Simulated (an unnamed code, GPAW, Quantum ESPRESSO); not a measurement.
# Mg2Ge: valence-band photoemission, part 3 of 9

Wanted: projected DOS of Mg2Ge, weighted into photoemission and X-ray emission spectra, at several levels of theory.

unnamed code, Quantum ESPRESSO 7.5 and GPAW 26.7.0; DFT, PBE, plane-wave PAW, default files, scalar-relativistic (the session's first sound run).

So far. Step 3 (With spin–orbit coupling): One result that differs is the gap on the path, 0.0846 eV against 0.148 eV.

The database entry behind the starting cell differs from later determinations by our own check (0.1 to 0.3 % short, probably kX units), so it need not match the best structure at ambient conditions.

### 4. Another volume

This step: DFT, PBE, plane-wave PAW, default files, scalar-relativistic (unnamed code).

A changed volume shows how band widths and levels follow the bond length.

The cell differs from the one that the last finished run ended in (a 4.510 → 4.627 Å, b 4.510 → 4.627 Å, c 4.510 → 4.627 Å).

input.yaml reads:

```yaml
crystal:
  lattice:
    - [0.0, 3.2718679764, 3.2718679764]
    - [3.2718679764, 0.0, 3.2718679764]
    - [3.2718679764, 3.2718679764, 0.0]
  atoms:
    - { symbol: Ge, position: [0.0, 0.0, 0.0] }
    - { symbol: Mg, position: [0.75, 0.75, 0.75] }
    - { symbol: Mg, position: [0.25, 0.25, 0.25] }
kpoints:
  mp_grid: { grid: [10, 10, 10] }
  band_path:
    path:
      - [[0.0, 0.0, 0.0], [0.5, 0.0, 0.5], [0.625, 0.25, 0.625]]
      - [[0.375, 0.375, 0.75], [0.0, 0.0, 0.0], [0.5, 0.5, 0.5], [0.5, 0.25, 0.75], [0.5, 0.0, 0.5]]
    npoints: 15
scf:
  occupations: { method: fermi_dirac, width: 0.05 }
  n_extra_bands: 10
hamiltonian:
  xc: pbe
  pseudopotentials: { kind: paw }
output:
  forces: true
  stress: true
  dos:
    projected: true
    de: 0.05
    e_range: [-30, 12]
    nscf_kmesh: { grid: [16, 16, 16] }
  fatbands: true
```

Started as:

```console
dft run input.yaml --threads 4 --pin off --max-ram 8192MiB --backend cpu --events-out ev --progress --plain --runs-dir out
```

Numbers of over 12 decimals in the logs are rounded to 6 here.

The program printed:

```text
[...]
Crystal: 3 atoms, lattice volume = 70.051 Å³
Basis set: ecut = 420 eV, 1363 PW (Γ), exchange–correlation on 64×64×64 points (8 copies of the dense FFT grid, shifted against one another)
Bands: 27, of which v1, the nominal top of the filled ones, is band 17 counted from 1 (16 counted from 0)
Symmetry: 48 space group operations
[...]
k-points: 47 of 1000
[...]
SCF iter   1: F=—  HF=-8143.392700 eV  |F-HF|=—  |Δ(HF+E_count)|=         —  Δρ=3.94e-3  dr2=3.03e-2  ethr=1.77e-3  ⟨swp⟩=6.1  Hψ=5858  notcnv=0  defer=8
[...]
SCF iter   6: F=-8143.384387 eV  HF=-8143.384387 eV  |F-HF|=1.98e-8  |Δ(HF+E_count)|=   2.92e-7  Δρ=3.89e-6  dr2=9.34e-9  ethr=2.94e-10  ⟨swp⟩=8.4  Hψ=5763  notcnv=0
SCF 1 converged in 6 iterations: F = -8143.384387 eV  dr2 = 9.34e-9
[...]
SCF converged after 6 iterations
Free energy (F): -8143.384387 eV
[...]
Internal energy: -8143.383868 eV  (E = F + TS)
E sigma→0 (E₀):  -8143.384128 eV
Entropy (-TS):   -0.000519 eV (-0.173 meV/atom)
Fermi energy:    6.353065 eV
[...]
--- Stress (GPa, compression-positive) ---
       -2.491779       0.000000       0.000000
        0.000000      -2.491779       0.000000
       -0.000000      -0.000000      -2.491779
  P = ⅓ Tr σ = -2.4918 GPa (-24.918 kbar)
--- Band table (eV; the first three rows and the last of 47) ---
  k-point 0: bands = [... 13 lower, -3.2112, 6.2241, 6.2241, 6.2241, 6.8642, 8.9013, 8.9013, 8.9013, ... 6 higher]
  k-point 1: bands = [... 13 lower, -3.1345, 5.1934, 6.1225, 6.1225, 7.4939, 9.0825, 9.0825, 9.0833, ... 6 higher]
  k-point 2: bands = [... 13 lower, -2.9147, 3.9110, 5.9068, 5.9068, 7.4714, 9.3531, 9.3531, 10.0370, ... 6 higher]
  k-point 46: bands = [... 13 lower, -1.6702, 2.4116, 3.0422, 3.7395, 8.4070, 8.8645, 10.3444, 10.6814, ... 6 higher]
```

Run time: 8.4 s. Hardware: 4 threads of Arm Neoverse N1, shared host; peak memory 0.46 GiB.

This step gave:

| Item | Value |
| --- | --- |
| free energy | -8143.3844 eV |
| energy at zero smearing | -8143.3841 eV |
| smearing term TS | 5.19e-4 eV |
| Fermi energy | 6.353 eV |
| pressure | -2.492 GPa |
| gap on the k-mesh | 0.2128 eV |
| share of occupied states in no projected shell | 0.0178 of the occupied states in the window |
| gap on the path | 0.2128 eV |
| least direct gap on the path | 0.6402 eV |

Electronic bands along the path, in eV, zero at the valence-band maximum; v1 is the highest filled band, c1 the lowest empty one:

| point | v4 | v3 | v2 | v1 | c1 | c2 | c3 | c4 |
| --- | --- | --- | --- | --- | --- | --- | --- | --- |
| Γ | -9.44 | 0.00 | 0.00 | 0.00 | 0.64 | 2.68 | 2.68 | 2.68 |
| 0.53 of the way | -8.76 | -2.87 | -1.30 | -1.30 | 1.10 | 1.54 | 4.93 | 5.03 |
| X | -7.92 | -4.34 | -1.90 | -1.90 | 0.21 | 0.40 | 7.48 | 7.48 |
| 0.53 of the way | -7.91 | -4.22 | -2.58 | -1.81 | 0.39 | 1.34 | 6.69 | 6.81 |
| U | -7.94 | -3.93 | -3.33 | -1.59 | 0.67 | 2.94 | 5.67 | 5.84 |
| jump to K | -7.94 | -3.93 | -3.33 | -1.59 | 0.67 | 2.94 | 5.67 | 5.84 |
| 0.53 of the way | -8.86 | -2.90 | -1.74 | -0.32 | 2.04 | 3.18 | 3.42 | 3.53 |
| Γ | -9.44 | 0.00 | 0.00 | 0.00 | 0.64 | 2.68 | 2.68 | 2.68 |
| 0.47 of the way | -9.04 | -2.71 | -0.39 | -0.39 | 1.16 | 3.14 | 3.14 | 4.22 |
| L | -8.33 | -4.61 | -0.70 | -0.70 | 0.71 | 2.68 | 2.68 | 4.66 |
| 0.47 of the way | -8.15 | -4.29 | -2.40 | -1.34 | 2.06 | 2.19 | 4.25 | 5.18 |
| W | -7.89 | -3.52 | -3.52 | -2.53 | 2.73 | 3.50 | 3.52 | 3.52 |
| 0.53 of the way | -7.91 | -4.16 | -2.53 | -2.24 | 1.03 | 1.36 | 5.73 | 6.13 |
| X | -7.92 | -4.34 | -1.90 | -1.90 | 0.21 | 0.40 | 7.48 | 7.48 |

Of the projections kept (Ge s, Ge p, Mg s, not projected), the largest for each band there; the rest of the weight can lie on other orbitals:

| point | v4 | v3 | v2 | v1 | c1 | c2 | c3 | c4 |
| --- | --- | --- | --- | --- | --- | --- | --- | --- |
| Γ | Mg s 0.53 | Ge p 0.97 | Ge p 0.97 | Ge p 0.97 | Ge s 0.52 | not projected 1.00 | not projected 1.00 | not projected 1.00 |
| X | Ge s 0.98 | Ge p 0.57 | Ge p 0.93 | Ge p 0.93 | not projected 0.99 | Mg s 0.97 | not projected 0.94 | not projected 0.94 |
| U | Ge s 0.95 | Ge p 0.59 | Ge p 0.73 | Ge p 0.92 | not projected 0.60 | not projected 0.56 | not projected 0.89 | not projected 0.94 |
| K | Ge s 0.95 | Ge p 0.59 | Ge p 0.73 | Ge p 0.92 | not projected 0.60 | not projected 0.56 | not projected 0.89 | not projected 0.94 |
| Γ | Mg s 0.53 | Ge p 0.97 | Ge p 0.97 | Ge p 0.97 | Ge s 0.52 | not projected 1.00 | not projected 1.00 | not projected 1.00 |
| L | Ge s 0.76 | Ge p 0.63 | Ge p 0.94 | Ge p 0.94 | Mg s 0.75 | not projected 1.00 | not projected 1.00 | not projected 0.99 |

The DOS has structure finer than the step of the table below, so its rows give means over 1 eV, whole bins alone (the curve runs from -25.2 to 6.41 eV). Peaks (eV: height): total -23.7: 100; Ge 4p -4.0: 1.70, -1.8: 1.61, 1.6: 0.259; Ge 4s -8.0: 2.70; Mg 3s -8.3: 0.500, -4.0: 0.914, 1.5: 0.886, 2.7: 0.462; Mg 3p* 1.9: 0.860, 2.8: 1.57, 3.3: 1.63, 4.9: 1.46.

* holds the states left over by the projection beside any projected weight of its own. Table of DOS by E, zero at the valence-band maximum; means over each step; values in states/eV/cell:

| E (eV) | total | Ge 4p | Ge 4s | Mg 3s | Mg 3p* | Ge 3d |
| --- | --- | --- | --- | --- | --- | --- |
| -24 | 10.00 | 4.8e-5 | 4.3e-6 | 0.00126 | 1.7e-5 | 10.00 |
| -23 | 0 | 0 | 0 | 0 | 0 | 0 |
| -22 | 0 | 0 | 0 | 0 | 0 | 0 |
| -21 | 0 | 0 | 0 | 0 | 0 | 0 |
| -20 | 0 | 0 | 0 | 0 | 0 | 0 |
| -19 | 0 | 0 | 0 | 0 | 0 | 0 |
| -18 | 0 | 0 | 0 | 0 | 0 | 0 |
| -17 | 0 | 0 | 0 | 0 | 0 | 0 |
| -16 | 0 | 0 | 0 | 0 | 0 | 0 |
| -15 | 0 | 0 | 0 | 0 | 0 | 0 |
| -14 | 0 | 0 | 0 | 0 | 0 | 0 |
| -13 | 0 | 0 | 0 | 0 | 0 | 0 |
| -12 | 0 | 0 | 0 | 0 | 0 | 0 |
| -11 | 0 | 0 | 0 | 0 | 0 | 0 |
| -10 | 0 | 0 | 0 | 0 | 0 | 0 |
| -9 | 0.598 | 0.00975 | 0.359 | 0.228 | 0.00170 | 0 |
| -8 | 1.40 | 0.0103 | 1.17 | 0.203 | 0.0158 | 0 |
| -7 | 0 | 0 | 0 | 0 | 0 | 0 |
| -6 | 0 | 0 | 0 | 0 | 0 | 0 |
| -5 | 0.0260 | 0.0166 | 1.9e-4 | 0.00910 | 1.8e-4 | 0 |
| -4 | 1.49 | 0.930 | 0.0748 | 0.464 | 0.0196 | 1.0e-4 |
| -3 | 1.09 | 0.716 | 0.0739 | 0.270 | 0.0302 | 1.4e-4 |
| -2 | 1.62 | 1.28 | 0.0454 | 0.183 | 0.118 | 1.4e-4 |
| -1 | 1.54 | 1.34 | 0.0183 | 0.0585 | 0.124 | 0 |
| 0 | 0.269 | 0.214 | 0.00184 | 0.0115 | 0.0419 | 0 |
| 1 | 1.03 | 0.0847 | 0.0538 | 0.429 | 0.460 | 2.6e-4 |
| 2 | 1.59 | 0.201 | 0.0862 | 0.532 | 0.770 | 2.7e-4 |
| 3 | 2.04 | 0.209 | 0.0312 | 0.363 | 1.44 | 2.1e-4 |
| 4 | 1.64 | 0.192 | 0.0229 | 0.277 | 1.15 | 1.4e-4 |
| 5 | 1.73 | 0.169 | 0.0151 | 0.212 | 1.34 | 1.0e-4 |

The two runs compared:

| quantity | this run | base run | difference |
| --- | --- | --- | --- |
| gap on the path (eV) | 0.2128 | 0.1483 | 0.0645 |
| least direct gap on the path (eV) | 0.6402 | 1.0613 | -0.421 |
| gap on the k-mesh (eV) | 0.21285 | 0.14826 | 0.0646 |

The two runs differ clearly in the least direct gap on the path: 0.640 eV against 1.06 eV.

(Part 3 of 9 ends here.)

[Logs are printed without paths, hosts, clocks, repeated set-up lines and the standing remarks that a program may print on its own settings, such as how far it seeks lower states.]

[Hosts, paths, dates, database ids (printed as entryN), source tags and the programs' standing remarks are cut or masked in the printed files.]

[Maps of the electrostatic potential energy from the unnamed code leave out the sawtooth potential of an applied field or a dipole correction, so their vacuum need not be flat; work functions include it.]

[Peak lists hold at most the 14 tallest peaks of each spectrum; further lines can be left out.]
